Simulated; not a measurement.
# What goes wrong in a band-gap calculation: AlN (P6_3mc)

Aim: a reference run on AlN (P6_3mc), then inputs with one mistake each.

Program: an electronic-structure code. Level of theory: DFT, PBE, plane waves, PAW. Results are calculated unless marked as measured.

The database entry behind the starting cell differs from later determinations by our own check (inner coordinate u about 0.002 short), so it need not match the best structure at ambient conditions.

**1. Starting point**

Symmetry: P6_3mc, No. 186, hexagonal system. The conventional cell has a = 3.113 Å, b = 3.113 Å, c = 4.981 Å, α = 90.00°, β = 90.00°, γ = 120.00°. Nearest to Al lie 4 N at 1.89 Å. Nearest to N lie 4 Al at 1.89 Å. Farther neighbours and most contacts between anions are not listed.

The cell and positions come from the Crystallography Open Database and are kept as given unless a step says otherwise. The default PAW set here is soft_1. Its files were made with PBE.

**2. The sound run: PBE bands**

Levels along a band path, at the cheap level, show where the edges lie and whether the meshes to come will hold them.

input.yaml reads:

```yaml
crystal:
  lattice:
    - [3.113, 0.0, 0.0]
    - [-1.5565, 2.695937082, 0.0]
    - [0.0, 0.0, 4.981]
  atoms:
    - { symbol: Al, position: [0.3333333333, 0.6666666667, 0.0] }
    - { symbol: Al, position: [0.6666666667, 0.3333333333, 0.5] }
    - { symbol: "N", position: [0.3333333333, 0.6666666667, 0.38] }
    - { symbol: "N", position: [0.6666666667, 0.3333333333, 0.88] }
kpoints:
  mp_grid: { grid: [12, 12, 6] }
  band_path:
    path:
      - [[0.0, 0.0, 0.0], [0.5, 0.0, 0.0], [0.33333333, 0.33333333, 0.0], [0.0, 0.0, 0.0], [0.0, 0.0, 0.5], [0.5, 0.0, 0.5], [0.33333333, 0.33333333, 0.5], [0.0, 0.0, 0.5]]
      - [[0.5, 0.0, 0.5], [0.5, 0.0, 0.0]]
      - [[0.33333333, 0.33333333, 0.5], [0.33333333, 0.33333333, 0.0]]
    npoints: 10
hamiltonian:
  xc: pbe
  pseudopotentials: { kind: paw, paw: { folder: "./paw" } }
scf:
  occupations: { method: fermi_dirac, width: 0.02 }
  n_extra_bands: 5
output:
  eigenvalues: true
  write_density: true
  write_potential: true
  elf: true
  volumetric_format: npy
```

Run with:

```
$ dft run input.yaml --threads 3 --pin off --max-ram 92160MiB --backend cuda --events-out ev --progress --plain --runs-dir out --devices 1 --max-vram 13GiB
```

Numbers of over 12 decimals in the logs are rounded to 6 here.

The program printed:

```text
scf.n_extra_bands = 5 over 8 filled bands (N_el = 16.0): the run solves 13 bands
GPUs: using 1 of 1 available (devices: 1).
Engine: dft, x86_64-unknown-linux-gnu
Pseudopotentials: kind: paw
Pseudopotential: Al, paw, valence charge 3, recommended cutoff 420 eV (normal), <dir>
Pseudopotential: N, paw, valence charge 5, recommended cutoff 420 eV (normal), <dir>
Functional definition: PBE
  parameter kappa = 0.804
  parameter beta = 0.066725
  exchange = pbe_x(kappa = kappa, mu = beta*pi^2/3)
  correlation = pbe_c(beta = beta)
device memory: the entry about to start is reckoned to put 1.8 GiB on a device that reports 73.7 GiB free (of which the cap on the GPU budget leaves the run 13.0 GiB)
GPU FFT provider: cuFFT
GPU libraries: cuBLAS 13.8.2, cuFFT 12.4.0, cuSOLVER 12.3.4
Crystal: 4 atoms, lattice volume = 41.803 Å³
Basis set: ecut = 420 eV, 809 PW (Γ)
Bands: 13, of which v1, the nominal top of the filled ones, is band 8 counted from 1 (7 counted from 0)
Symmetry: 12 space group operations
Space group: P63mc (ITA 186), of the structure as read, at distance tolerance 3.5e-5 Å
k-points: 76 of 864 (time reversal used)
Non-local potential: Al, projectors of the file, l = 0: 2, l = 1: 2, l = 2: 1
Non-local potential: N, projectors of the file, l = 0: 2, l = 1: 2, l = 2: 1
PAW form: soft (Blöchl's): semilocal exchange-correlation on the pseudo side does not see the compensation charge
PAW one-centre angular grid: Al, 110 points (default); XC on 64 Gauss nodes
PAW one-centre angular grid: N, 110 points (default); XC on 64 Gauss nodes
Initial density: superposition of atomic densities (chi_scale 0.1, normalization cell, long waves kept (reshape's long-wave potential 0.00 eV rms))
Initial wavefunctions: pseudopotential atomic-orbital guess
GPU buffer pool allocated for 20736 grid points (all kernels)
GPU transforms: local potential and band sums: pruned to the plane-wave sphere, on 24×24×36
Functional: x = pbe(κ = 0.804, μ = 0.219515), c = pbe(β = 0.066725)
SCF iter   1: F=—  HF=-1851.407465 eV  |F-HF|=—  |Δ(HF+E_count)|=         —  Δρ=1.39e-1  dr2=9.84e0  ethr=3.10e-3  ⟨swp⟩=5.4  Hψ=6031  notcnv=0
preconditioner: auto → none  [insulator: Δε(μ)=5.473 eV  Ē_g=14.938 eV  σ=0.020 eV  W_gap=1.00  n_scr=2 (ndim 8)  ℏωp=23.0 eV  f_vac=0.000  D(μ)=0.00/eV (n_scr^D=0)  ε∞_Penn≈3.4]
SCF iter   2: F=—  HF=-1848.635970 eV  |F-HF|=—  |Δ(HF+E_count)|=    2.77e0  Δρ=3.71e-2  dr2=5.29e-1  ethr=3.10e-3  ⟨swp⟩=2.9  Hψ=2684  notcnv=0  defer=76
SCF iter   3: F=—  HF=-1848.513807 eV  |F-HF|=—  |Δ(HF+E_count)|=   1.22e-1  Δρ=1.25e-2  dr2=3.90e-2  ethr=3.10e-3  ⟨swp⟩=1.7  Hψ=1619  notcnv=0  defer=76
SCF iter   4: F=—  HF=-1848.509472 eV  |F-HF|=—  |Δ(HF+E_count)|=   4.34e-3  Δρ=4.77e-4  dr2=3.95e-5  ethr=2.44e-4  ⟨swp⟩=2.2  Hψ=1301  notcnv=0  defer=76
SCF iter   5: F=—  HF=-1848.509524 eV  |F-HF|=—  |Δ(HF+E_count)|=   5.21e-5  Δρ=6.59e-5  dr2=5.04e-7  ethr=2.47e-7  ⟨swp⟩=2.2  Hψ=1555  notcnv=0  defer=76
SCF iter   6: F=-1848.509524 eV  HF=-1848.509524 eV  |F-HF|=5.26e-9  |Δ(HF+E_count)|=   5.05e-7  Δρ=5.25e-6  dr2=7.48e-9  ethr=6.25e-10  ⟨swp⟩=7.0  Hψ=4945  notcnv=0
SCF 1 converged in 6 iterations: F = -1848.509524 eV  dr2 = 7.48e-9
[...]
device memory: the entry about to start is reckoned to put 1.2 GiB on a device that reports 70.9 GiB free (of which the cap on the GPU budget leaves the run 13.0 GiB)
NSCF: frozen V_eff on 93 k-points, pencils in batches of 32, up to order 60
SCF converged after 6 iterations
Free energy (F): -1848.509524 eV
Harris-Foulkes:  -1848.509524 eV  (|F-HF|=5.26e-9)
Internal energy: -1848.509524 eV  (E = F + TS)
E sigma→0 (E₀):  -1848.509524 eV
Fermi energy:    9.225243 eV
--- Per-component energies (eV) ---
  E_band       = 30.277814
  E_kinetic    = 313.402400
  E_local      = -420.938915  (includes V_loc(G=0)·N_el)
  E_nonlocal   = 89.112797
  E_hartree    = 155.474996
  E_xc         = -198.150829
  E_vxc        = -214.039725  (∫ρ·V_xc dr)
  E_paw        = -1195.748484  (= ΣΔE_a)
  E_vpaw       = -48.208802  (= ΣTr[D̂ρ^β])
  E_aug_tail   = 0.001782  (compensation charges beyond the density's cutoff)
  E_ewald      = -591.663270
  E_smearing   = -0.000000  (= −TS)
  E_closure    = -0.000000  (closes the sum)
  Σ components = -1848.509524   (vs F -1848.509524, Δ=0.00e0)
--- Band table (eV; the first three rows and the last of 76) ---
  k-point 0: bands = [... 4 lower, 6.2838, 6.9322, 6.9322, 7.1117, 11.3254, 13.7809, 17.7266, 18.2820, ... 1 higher]
  k-point 1: bands = [... 4 lower, 6.3250, 6.5133, 6.8862, 6.8862, 11.8171, 13.8474, 17.5535, 18.2490, ... 1 higher]
  k-point 2: bands = [... 4 lower, 6.4388, 6.4388, 6.7628, 6.7628, 12.7683, 13.9055, 17.2818, 18.2961, ... 1 higher]
  k-point 75: bands = [... 4 lower, 3.2955, 3.2955, 6.3350, 6.3350, 14.5440, 14.5440, 14.9797, 14.9797, ... 1 higher]
```

Elapsed: 6.9 s, on 1 × NVIDIA H100 80GB HBM3 (shared by 6 runs) with 3 threads of AMD EPYC 7R13 (Zen 3), shared host; peak memory 0.91 GiB; 4 s of CPU time.

Numbers from this step:

```yaml
filled_bands: 8
gap: 4.214 eV
valence_top_at: Γ
conduction_bottom_at: Γ
least_direct_gap: 4.214 eV
```

The gap is direct, at Γ.

**3. Faulty input 1**

input.yaml reads:

```yaml
crystal:
  lattice:
    - [3.113, 0.0, 0.0]
    - [-1.5565, 2.695937082, 0.0]
    - [0.0, 0.0, 4.981]
  atoms:
    - { symbol: Al, position: [0.3333333333, 0.6666666667, 0.0] }
    - { symbol: Al, position: [0.6666666667, 0.3333333333, 0.5] }
    - { symbol: "N", position: [0.3333333333, 0.6666666667, 0.38] }
    - { symbol: "N", position: [0.6666666667, 0.3333333333, 0.88] }
kpoints:
  mp_grid: { grid: [12, 12, 6] }
hamiltonian:
  xc: hse
  pseudopotentials: { kind: paw, paw: { folder: "./paw" } }
scf:
  occupations: { method: fixed }
  n_extra_bands: 5
output:
  eigenvalues: true
```

Run with:

```
$ dft run input.yaml --threads 3 --pin off --max-ram 92160MiB --backend cpu --events-out ev --progress --plain --runs-dir out
```

The program printed:

```text
Error: YAML parse error: error: line 14 column 7: hamiltonian.xc: unknown variant `hse`, expected one of `lda`, `lda-pw`, `pw92`, `pbe`, `pbesol`, `rpbe`, `revpbe`, `blyp`, `pbe0`, `revpbe0`, `b3lyp`, `b3lyp5`, `hse06`, `wpbeh`, `hiss`, `lc_wpbe`, `cam_b3lyp`, `hf`, `r2scan`, `r2scanh`, `r2scan0`, `r2scan50`
  --> <input>:14:7
   |
12 |   mp_grid: { grid: [12, 12, 6] }
13 | hamiltonian:
14 |   xc: hse
   |       ^ hamiltonian.xc: unknown variant `hse`, expected one of `lda`, `lda-pw`, `pw92`, `pbe`, `pbesol`, `rpbe`, `revpbe`, `blyp`, `pbe0`, `revpbe0`, `b3lyp`, `b3lyp5`, `hse06`, `wpbeh`, `hiss`, `lc_wpbe`, `cam_b3lyp`, `hf`, `r2scan`, `r2scanh`, `r2scan0`, `r2scan50`
15 |   pseudopotentials: { kind: paw, paw: { folder: "./paw" } }
16 | scf:
   |
```

It took 0.04 s on 3 threads; peak memory 0.026 GiB.

Q: What is wrong here?

The run ended with an error.

The program's message: “Error: YAML parse error: error: line 14 column 7: hamiltonian.xc: unknown variant `hse`, expected one of `lda`, `lda-pw`, `pw92`, `pbe`, `pbesol`, `rpbe`, `revpbe`, `blyp`, `pbe0`, `revpbe0`, `b3lyp`, …”

The fault: a key or word of another program. The word belongs to another program; here the wavefunction cutoff is basis.ecutwfc, the mesh kpoints.mp_grid and the screened hybrid hse06.

**4. Faulty input 2**

input.yaml, the sections that differ from step 3:

```yaml
kpoints:
  mp_grid: { grid: [3, 3, 3] }
hamiltonian:
  xc: pbe
  pseudopotentials: { kind: paw, paw: { folder: "./paw" } }
scf:
  occupations: { method: fermi_dirac, width: 0.02 }
  n_extra_bands: 5
# crystal, output: as in step 3
```

Run with:

```
$ dft run input.yaml --threads 3 --pin off --max-ram 92160MiB --backend cuda --events-out ev --progress --plain --runs-dir out --devices 1 --max-vram 13GiB
```

The program printed:

```text
[...]
GPUs: using 1 of 1 available (devices: 1).
[...]
GPU FFT provider: cuFFT
GPU libraries: cuBLAS 13.8.2, cuFFT 12.4.0, cuSOLVER 12.3.4
Crystal: 4 atoms, lattice volume = 41.803 Å³
Basis set: ecut = 420 eV, 809 PW (Γ)
Bands: 13, of which v1, the nominal top of the filled ones, is band 8 counted from 1 (7 counted from 0)
[... 1 set-up line left out ...]
[...]
k-points: 6 of 27 (time reversal used)
[...]
GPU buffer pool allocated for 20736 grid points (all kernels)
[...]
SCF iter   1: F=—  HF=-1851.325658 eV  |F-HF|=—  |Δ(HF+E_count)|=         —  Δρ=1.41e-1  dr2=1.01e1  ethr=3.10e-3  ⟨swp⟩=5.3  Hψ=477  notcnv=0
[...]
SCF iter   6: F=-1848.322994 eV  HF=-1848.322994 eV  |F-HF|=2.45e-10  |Δ(HF+E_count)|=   5.69e-7  Δρ=6.01e-6  dr2=6.87e-9  ethr=6.25e-10  ⟨swp⟩=7.5  Hψ=409  notcnv=0
SCF 1 converged in 6 iterations: F = -1848.322994 eV  dr2 = 6.87e-9
[...]
SCF converged after 6 iterations
Free energy (F): -1848.322994 eV
[...]
Internal energy: -1848.322994 eV  (E = F + TS)
E sigma→0 (E₀):  -1848.322994 eV
Fermi energy:    9.266789 eV
[...]
--- Band table (eV; the first three rows and the last of 6) ---
  k-point 0: bands = [... 4 lower, 6.3403, 6.9928, 6.9928, 7.1697, 11.3638, 13.8033, 17.7739, 18.2909, ... 1 higher]
  k-point 1: bands = [... 4 lower, 6.4962, 6.4962, 6.8223, 6.8223, 12.8110, 13.9356, 17.3172, 18.3061, ... 1 higher]
  k-point 2: bands = [... 4 lower, 3.8715, 5.3548, 6.3008, 6.6549, 13.3919, 13.8455, 15.1140, 17.4870, ... 1 higher]
  k-point 5: bands = [... 4 lower, 2.8191, 3.9514, 6.0559, 6.0559, 13.5579, 15.2138, 15.3978, 15.3978, ... 1 higher]
```

It took 10 s on 1 × NVIDIA H100 80GB HBM3 (shared by 6 runs) with 3 threads; peak memory 0.87 GiB; 2.2 s of CPU time.

It printed:

* Fermi energy: 9.267 eV
* gap: 4.194 eV
* least direct gap: 4.194 eV

**Question.** What is wrong here?

The run ended normally, though the input holds a fault or crude settings.

The fault: gap read off a coarse mesh, no band path. The gap is then the least over a few points, which may miss the edges; the density is rough too. The gap by band count reads 4.19 eV against 4.21 eV.

**5. Faulty input 3**

input.yaml, the sections that differ from step 4:

```yaml
kpoints:
  mp_grid: { grid: [12, 12, 6] }
  band_path:
    path:
      - [0.0, 0.0, 0.0]
      - [0.5, 0.0, 0.0]
      - [0.33333333, 0.33333333, 0.0]
      - [0.0, 0.0, 0.5]
      - [0.5, 0.0, 0.5]
      - [0.33333333, 0.33333333, 0.5]
    npoints: 1
scf:
  occupations: { method: fixed }
  n_extra_bands: 5
  max_iter: 2
output:
  eigenvalues: true
  write_density: true
  write_potential: true
  elf: true
  volumetric_format: npy
# crystal, hamiltonian: as in step 4
```

The program printed:

```text
scf.n_extra_bands = 5 over 8 filled bands (N_el = 16.0): the run solves 13 bands
GPUs: using 1 of 1 available (devices: 1).
[... 9 set-up lines left out ...]
device memory: the entry about to start is reckoned to put 1.8 GiB on a device that reports 73.2 GiB free (of which the cap on the GPU budget leaves the run 13.0 GiB)
GPU FFT provider: cuFFT
GPU libraries: cuBLAS 13.8.2, cuFFT 12.4.0, cuSOLVER 12.3.4
Crystal: 4 atoms, lattice volume = 41.803 Å³
Basis set: ecut = 420 eV, 809 PW (Γ)
Bands: 13, of which v1, the nominal top of the filled ones, is band 8 counted from 1 (7 counted from 0)
[... 2 set-up lines left out ...]
k-points: 76 of 864 (time reversal used)
[... 7 set-up lines left out ...]
GPU buffer pool allocated for 20736 grid points (all kernels)
GPU transforms: local potential and band sums: pruned to the plane-wave sphere, on 24×24×36
[... 1 set-up line left out ...]
SCF iter   1: F=—  HF=-1851.407671 eV  |F-HF|=—  |Δ(HF+E_count)|=         —  Δρ=1.39e-1  dr2=9.83e0  ethr=3.10e-3  ⟨swp⟩=6.4  Hψ=12624  notcnv=0
preconditioner: auto → none  [insulator: Δε(μ)=5.473 eV  Ē_g=14.938 eV  n_scr=2 (ndim 8)  ℏωp=23.0 eV  f_vac=0.000  ε∞_Penn≈3.4]
SCF iter   2: F=—  HF=-1848.929865 eV  |F-HF|=—  |Δ(HF+E_count)|=    2.48e0  Δρ=7.67e-2  dr2=1.46e0  ethr=3.10e-3  ⟨swp⟩=6.1  Hψ=9746  notcnv=0
Error: did not converge after 2 iterations: dr2 = 1.46e0 (threshold 1.00e-7), under the density mixer `msr1`, which `scf.mixing.algorithm: auto` chose by the deck's other keys (type `scf.mixing.algorithm: msr1` to keep it); at k-index 0, counted from 0 in this SCF's own list of k-points, the highest band that the last eigensolve's fill by count filled, 7.709987 eV, and the lowest that it left empty, 11.502864 eV, lay [...]
```

Elapsed: 12 s, on 1 × NVIDIA H100 80GB HBM3 (shared by 6 runs) with 3 threads; peak memory 0.83 GiB.

Question: What is the fault?

No converged result was reached; the numbers in the log don't describe the system.

The program's message: “Error: did not converge after 2 iterations: dr2 = 1.46e0 (threshold 1.00e-7), under the density mixer `msr1`, which `scf.mixing.algorithm: auto` chose by the deck's other keys (type `scf.mixing.algori …”

The fault: too few SCF iterations. The loop ends before the density is self-consistent.

**6. Results**

| Quantity | Value |
| --- | --- |
| sound run | gap 4.21 eV |
| a key or word of another program | refused |
| gap read off a coarse mesh, no band path | converged, gap 4.19 eV |
| too few SCF iterations | not converged |

1 of the 3 faulty inputs ran to the end and printed a gap: a normal exit is no proof of a sound input, and warnings, forces and pressure in the log are worth a look. One did no harm to the gap here: gap read off a coarse mesh, no band path.

[Paths, hosts, dates, memory and timing lines, banners, echoed tables and standing remarks are left out of the program output.]

[Logs are printed without paths, hosts, clocks, repeated set-up lines and the standing remarks that a program may print on its own settings, such as how far it seeks lower states.]

[Runs of the session that timed out or met a known fault of the program may be left out.]

[Cells called generated may have been cut or substituted from an entry of the Crystallography Open Database or the Materials Project.]

[Hosts, paths, dates, database ids (printed as entryN), source tags and the programs' standing remarks are cut or masked in the printed files.]
